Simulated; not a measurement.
## How Be2C absorbs and reflects light

Aim: the dielectric function of Be2C, and the optical constants that follow from it. The cell comes from an older database entry, whose edges can differ from later determinations, mostly by under a per cent.

Program: an electronic-structure code. Level of theory: DFT, PBE, plane-wave PAW, default files, scalar-relativistic, independent-particle optical response without local fields. Results are calculated unless marked as measured.

The database entry behind the starting cell differs from later determinations by our own check (0.1 to 0.3 % short, probably kX units), so it need not match the best structure at ambient conditions.

**1. Set-up**

The structure is cubic, space group Fm-3m (No. 225). The conventional cell has a = 4.330 Å, b = 4.330 Å, c = 4.330 Å, α = 90.00°, β = 90.00°, γ = 90.00°. Nearest to C lie 8 Be at 1.87 Å. Be has 4 C at 1.87 Å nearest. Farther neighbours are not listed.

**2. Ground state and bands**

First the ground state: is it a metal or has it a gap?

This step: DFT, PBE, plane-wave PAW, default files, scalar-relativistic, ground state.

input.yaml reads:

```yaml
crystal:
  lattice:
    - [0.0, 2.165, 2.165]
    - [2.165, 0.0, 2.165]
    - [2.165, 2.165, 0.0]
  atoms:
    - { symbol: C, position: [0.0, 0.0, 0.0] }
    - { symbol: Be, position: [0.75, 0.75, 0.75] }
    - { symbol: Be, position: [0.25, 0.25, 0.25] }
kpoints:
  mp_grid: { grid: [9, 9, 9] }
  band_path:
    path:
      - [[0.0, 0.0, 0.0], [0.5, 0.0, 0.5], [0.5, 0.25, 0.75], [0.375, 0.375, 0.75], [0.0, 0.0, 0.0], [0.5, 0.5, 0.5], [0.625, 0.25, 0.625], [0.5, 0.25, 0.75], [0.5, 0.5, 0.5], [0.375, 0.375, 0.75]]
      - [[0.625, 0.25, 0.625], [0.5, 0.0, 0.5]]
    npoints: 6
scf:
  occupations: { method: fermi_dirac, width: 0.05 }
  n_extra_bands: 7
hamiltonian:
  xc: pbe
  pseudopotentials: { kind: paw }
output:
  forces: true
  stress: true
  populations: true
  write_bands: true
  write_density: true
  write_potential: true
  elf: true
  volumetric_format: npy
```

Launch:

```console
$ dft run input.yaml --threads 4 --pin off --max-ram 8192MiB --backend cpu --events-out ev --progress --plain --runs-dir out
```

Numbers of over 12 decimals in the logs are rounded to 6 here.

The log of the run:

```text
scf.n_extra_bands = 7 over 4 filled bands (N_el = 8.0): the run solves 11 bands
Engine: dft, x86_64-unknown-linux-gnu
Pseudopotentials: kind: paw
Pseudopotential: C, paw, valence charge 4, recommended cutoff 420 eV (normal), C.paw
Pseudopotential: Be, paw, valence charge 2, recommended cutoff 420 eV (normal), Be.paw
Functional definition: PBE
  parameter kappa = 0.804
  parameter beta = 0.066725
  exchange = pbe_x(kappa = kappa, mu = beta*pi^2/3)
  correlation = pbe_c(beta = beta)
Crystal: 3 atoms, lattice volume = 20.296 Å³
Basis set: ecut = 420 eV, 411 PW (Γ), exchange–correlation on 48×48×48 points (8 copies of the dense FFT grid, shifted against one another)
Bands: 11, of which v1, the nominal top of the filled ones, is band 4 counted from 1 (3 counted from 0)
Symmetry: 48 space group operations
Space group: Fm-3m (ITA 225), of the structure as read, at distance tolerance 2.7e-5 Å
k-points: 35 of 729
Non-local potential: C, projectors of the file, l = 0: 2, l = 1: 2, l = 2: 1
Non-local potential: Be, projectors of the file, l = 0: 2, l = 1: 2, l = 2: 1
PAW form: soft (Blöchl's): semilocal exchange-correlation on the pseudo side does not see the compensation charge
PAW one-centre angular grid: C, 110 points (default); XC on 64 Gauss nodes
PAW one-centre angular grid: Be, 110 points (default); XC on 64 Gauss nodes
Initial density: superposition of atomic densities (neutral atoms: chi_scale 0, normalization atom), corrected by the library's trained network
Initial wavefunctions: pseudopotential atomic-orbital guess
Functional: x = pbe(κ = 0.804, μ = 0.219515), c = pbe(β = 0.066725)
SCF iter   1: F=—  HF=-437.171966 eV  |F-HF|=—  |Δ(HF+E_count)|=         —  Δρ=6.52e-4  dr2=1.80e-5  ethr=1.77e-3  ⟨swp⟩=5.4  Hψ=2538  notcnv=0  defer=1
preconditioner: auto → none  [insulator: Δε(μ)=1.312 eV  Ē_g=16.930 eV  σ=0.050 eV  W_gap=1.00  n_scr=0 (ndim 8)  ℏωp=23.3 eV  f_vac=0.000  D(μ)=0.00/eV (n_scr^D=0)  ε∞_Penn≈2.9]
SCF iter   2: F=—  HF=-437.172160 eV  |F-HF|=—  |Δ(HF+E_count)|=   1.94e-4  Δρ=3.32e-4  dr2=4.76e-6  ethr=2.25e-7  ⟨swp⟩=2.3  Hψ=815  notcnv=0  defer=1
SCF iter   3: F=—  HF=-437.172139 eV  |F-HF|=—  |Δ(HF+E_count)|=   2.17e-5  Δρ=9.19e-5  dr2=1.91e-6  ethr=5.95e-8  ⟨swp⟩=2.0  Hψ=458  notcnv=0  defer=1
SCF iter   4: F=—  HF=-437.172138 eV  |F-HF|=—  |Δ(HF+E_count)|=   5.50e-7  Δρ=2.90e-5  dr2=1.80e-7  ethr=2.38e-8  ⟨swp⟩=1.6  Hψ=384  notcnv=0  defer=1
iter 5 did not close the SCF: its close was put off for the readings that it lacked (scf_convergence_deferred on its scf_iter line)
SCF iter   5: F=-437.172138 eV  HF=-437.172138 eV  |F-HF|=4.37e-9  |Δ(HF+E_count)|=   3.96e-8  Δρ=5.80e-6  dr2=6.87e-9  ethr=2.25e-9  ⟨swp⟩=2.2  Hψ=443  notcnv=0  defer=1
SCF iter   6: F=-437.172138 eV  HF=-437.172138 eV  |F-HF|=1.96e-10  |Δ(HF+E_count)|=   1.24e-9  Δρ=1.21e-6  dr2=3.03e-10  ethr=8.59e-11  ⟨swp⟩=6.8  Hψ=1852  notcnv=0
SCF 1 converged in 6 iterations: F = -437.172138 eV  dr2 = 3.03e-10
  greatest PAW one-centre occupation: 0.622 electrons in one spin orbital (limit 2), on the C atom at site 0 (counted from 0), in its partial waves of l = 0
NSCF: frozen V_eff on 62 k-points
SCF converged after 6 iterations
Free energy (F): -437.172138 eV
Harris-Foulkes:  -437.172138 eV  (|F-HF|=1.96e-10)
Internal energy: -437.172138 eV  (E = F + TS)
E sigma→0 (E₀):  -437.172138 eV
Entropy (-TS):   -0.000000 eV (-0.000 meV/atom)
Fermi energy:    10.218623 eV
--- Per-component energies (eV) ---
  E_band       = 25.180392
  E_kinetic    = 135.250182
  E_local      = -87.386231  (includes V_loc(G=0)·N_el)
  E_nonlocal   = 35.288404
  E_hartree    = 27.467876
  E_xc         = -89.287586
  E_vxc        = -103.426740  (∫ρ·V_xc dr)
  E_paw        = -218.372405  (= ΣΔE_a)
  E_vpaw       = -9.481137  (= ΣTr[D̂ρ^β])
  E_aug_tail   = 0.000007  (compensation charges beyond the density's cutoff)
  E_ewald      = -240.132385
  E_smearing   = -0.000000  (= −TS)
  E_closure    = 0.000000  (closes the sum)
  Σ components = -437.172138   (vs F -437.172138, Δ=0.00e0)
--- Forces (eV/Å), atoms counted from 1 ---
  atom   1  C     -0.00000000     0.00000000     0.00000000
  atom   2  Be     0.00000000    -0.00000000     0.00000000
  atom   3  Be     0.00000000     0.00000000     0.00000000
  max |Σ_I F_I| component: 1.85e-17 eV/Å
--- Stress (GPa, compression-positive) ---
       -0.221815      -0.000000      -0.000000
       -0.000000      -0.221815       0.000000
       -0.000000      -0.000000      -0.221815
  P = ⅓ Tr σ = -0.2218 GPa (-2.218 kbar)
--- Band table (eV; the first three rows and the last of 35) ---
  k-point 0: bands = [-5.4483, 9.5788, 9.5788, 9.5788, 13.7140, 13.7140, 13.7140, 16.3198, ... 3 higher]
  k-point 1: bands = [-5.2517, 8.0162, 9.2157, 9.2157, 14.2437, 14.2437, 14.6602, 16.7935, ... 3 higher]
  k-point 2: bands = [-4.6720, 5.4019, 8.5642, 8.5642, 14.9984, 14.9984, 15.5802, 17.9278, ... 3 higher]
  k-point 34: bands = [-1.6490, 2.8591, 3.9186, 4.2995, 15.0307, 17.5868, 18.3250, 20.5134, ... 3 higher]
--- Löwdin populations: 3 sites ---
  site symbol       q [e]
     0      C      6.2928
     1     Be      0.5518
     2     Be      0.5518
  spilling = 0.075450 (of n_electrons = 8.000000)
```

Wall time 0.23 s (4 threads of AMD EPYC 9R45, shared host); peak memory 0.33 GiB; 0.55 s of CPU time.

The column dr2 measures how far the density is from self-consistency, as an energy; F and HF (Harris–Foulkes) agree once it is small.

This step gave:

- free energy: -437.1721 eV
- Fermi energy: 10.22 eV
- gap by band count: 1.314 eV
- electrons: 8
- symmetry operations: 48
- pressure: -0.2218 GPa
- volume: 20.30 Å³
- gap on the path: 1.170 eV
- least direct gap on the path: 4.135 eV

There is a gap, 1.17 eV on the path, so no carriers' term is needed. The cell is left with a pressure of -0.2 GPa, as it stands unrelaxed at this level.

The electronic bands at the labelled points (eV, zero at the Fermi level; v1 is the highest filled band, c1 the lowest empty one):

```
    point      v4     v3     v2     v1    c1    c2     c3     c4
        Γ  -15.67  -0.64  -0.64  -0.64  3.50  3.50   3.50   6.10
  halfway  -14.38  -3.79  -3.75  -3.75  3.49  4.26   7.83   7.83
        X  -12.06  -7.41  -5.36  -5.36  0.53  5.09  12.61  12.61
  halfway  -11.91  -7.17  -6.20  -5.76  2.31  6.15  10.54  12.49
        W  -11.73  -6.89  -6.54  -6.54  5.08  7.49   8.88   8.88
  halfway  -11.83  -7.30  -6.83  -5.38  3.74  7.82   8.87  10.54
        K  -11.90  -7.48  -6.92  -4.62  2.67  7.65  10.91  10.94
  halfway  -14.22  -5.69  -4.24  -1.73  5.25  5.62   7.08   7.58
        Γ  -15.67  -0.64  -0.64  -0.64  3.50  3.50   3.50   6.10
  halfway  -14.69  -5.46  -1.80  -1.80  4.85  4.85   5.53   7.98
        L  -12.81  -9.36  -2.47  -2.47  4.38  4.38   6.36   9.18
  halfway  -12.46  -8.84  -4.50  -3.47  3.86  6.64   8.06   9.95
        U  -11.90  -7.48  -6.92  -4.62  2.67  7.65  10.91  10.94
  halfway  -11.83  -7.30  -6.83  -5.38  3.74  7.82   8.87  10.54
        W  -11.73  -6.89  -6.54  -6.54  5.08  7.49   8.88   8.88
  halfway  -12.35  -8.67  -4.75  -4.02  4.52  5.95   9.13   9.99
        L  -12.81  -9.36  -2.47  -2.47  4.38  4.38   6.36   9.18
  halfway  -12.46  -8.84  -4.50  -3.47  3.86  6.64   8.06   9.95
        K  -11.90  -7.48  -6.92  -4.62  2.67  7.65  10.91  10.94
jump to U  -11.90  -7.48  -6.92  -4.62  2.67  7.65  10.91  10.94
  halfway  -11.98  -7.29  -6.19  -5.17  1.38  5.68  12.09  12.12
        X  -12.06  -7.41  -5.36  -5.36  0.53  5.09  12.61  12.61
```

The electronic bands as a text plot (rows in eV, shown from -8.6 to 6.5 only):

```
    6.2 |++++                   ++++   +++          ++  +
    5.6 |  ++      +         +++      +    +          +   +    +
    5.0 |     +++++   +      +++    ++++  +       +++  + +      +
    4.3 | +  +       +     ++  +++ +++  ++++     +   ++++++
    3.7 |+++++      +  +  +     ++++        ++             ++
    3.1 |               +                     + +
    2.4 |                +                     +             ++
    1.8 |     ++
    1.2 |       +  +                                           +
    0.5 |        ++                                             +
   -0.1 |
   -0.7 |*                     *****
   -1.4 | *                     ** ***
   -2.0 |  **                ** **    **
   -2.6 |  **              **  *        ***            ***
   -3.3 |                           **     **         *   **
   -3.9 |    *            *    *             *       **     *
   -4.5 |     **        **   **             * **     *     * **
   -5.2 |     *****    *   **         *         *   *          **
   -5.8 |         ***        **              *   * **       *
   -6.4 |           ***   *                   *   **           *
   -7.1 |       *  ******* **          *       ****          ***
   -7.7 |        **     ***                   ***  *         *  *
   -8.3 |                                    *      *       *
         Γ       X    W  K        Γ      L     U  W     L   K|U X
```

Electrostatic potential energy in the ac plane of a cell with a along [110], b along [-110] and c along [001] of the cube at fractional y = 0.000, with atoms of C and Be within 0.2 Å of it. With pseudopotentials it is smooth inside the atoms' cores, unlike the true potential.

Values in eV, 7 rows by 16 columns, each cell a mean:
```
-32 -11   3  -3  -6   2  -1 -26 -32 -11   3  -3  -6   2  -1 -26
  8   7  -5 -31 -38 -16   4   8   8   7  -5 -31 -38 -16   4   8
 11   9   3 -10 -14  -2   8  11  11   9   3 -10 -14  -2   8  11
 11  11   9   6   5   7  10  11  11  11   9   6   5   7  10  11
 11   9   0 -20 -25  -8   6  10  11   9   0 -20 -25  -8   6  10
  3   5  -3 -27 -33 -13   4   4   3   5  -3 -27 -33 -13   4   4
-42 -19   4   3   2   5  -5 -37 -42 -19   4   3   2   5  -5 -37
```

Valence density in the ac plane of a cell with a along [110], b along [-110] and c along [001] of the cube at fractional y = 0.000, with atoms of C and Be within 0.2 Å of it. It is the smooth field of the valence electrons, not physical close to the nuclei.

Values in e/Å³, 7 rows by 16 columns, each cell a mean:
```
1.5 1.1 0.6 0.3 0.3 0.5 0.9 1.4 1.5 1.1 0.6 0.3 0.3 0.5 0.9 1.4
0.5 0.4 0.3 0.2 0.1 0.3 0.4 0.4 0.5 0.4 0.3 0.2 0.1 0.3 0.4 0.4
0.1 0.1 0.2 0.2 0.2 0.2 0.2 0.1 0.1 0.1 0.2 0.2 0.2 0.2 0.2 0.1
0.1 0.1 0.2 0.3 0.3 0.2 0.1 0.1 0.1 0.1 0.2 0.3 0.3 0.2 0.1 0.1
0.2 0.2 0.2 0.2 0.2 0.2 0.2 0.2 0.2 0.2 0.2 0.2 0.2 0.2 0.2 0.2
0.7 0.6 0.4 0.2 0.2 0.3 0.5 0.6 0.7 0.6 0.4 0.2 0.2 0.3 0.5 0.6
1.7 1.3 0.6 0.3 0.3 0.5 1.0 1.6 1.7 1.3 0.6 0.3 0.3 0.5 1.0 1.6
```

[end of part 1 of 2]

[Logs are printed without paths, hosts, clocks, repeated set-up lines and the standing remarks that a program may print on its own settings, such as how far it seeks lower states.]

[Hosts, paths, dates, database ids (printed as entryN), source tags and the programs' standing remarks are cut or masked in the printed files.]
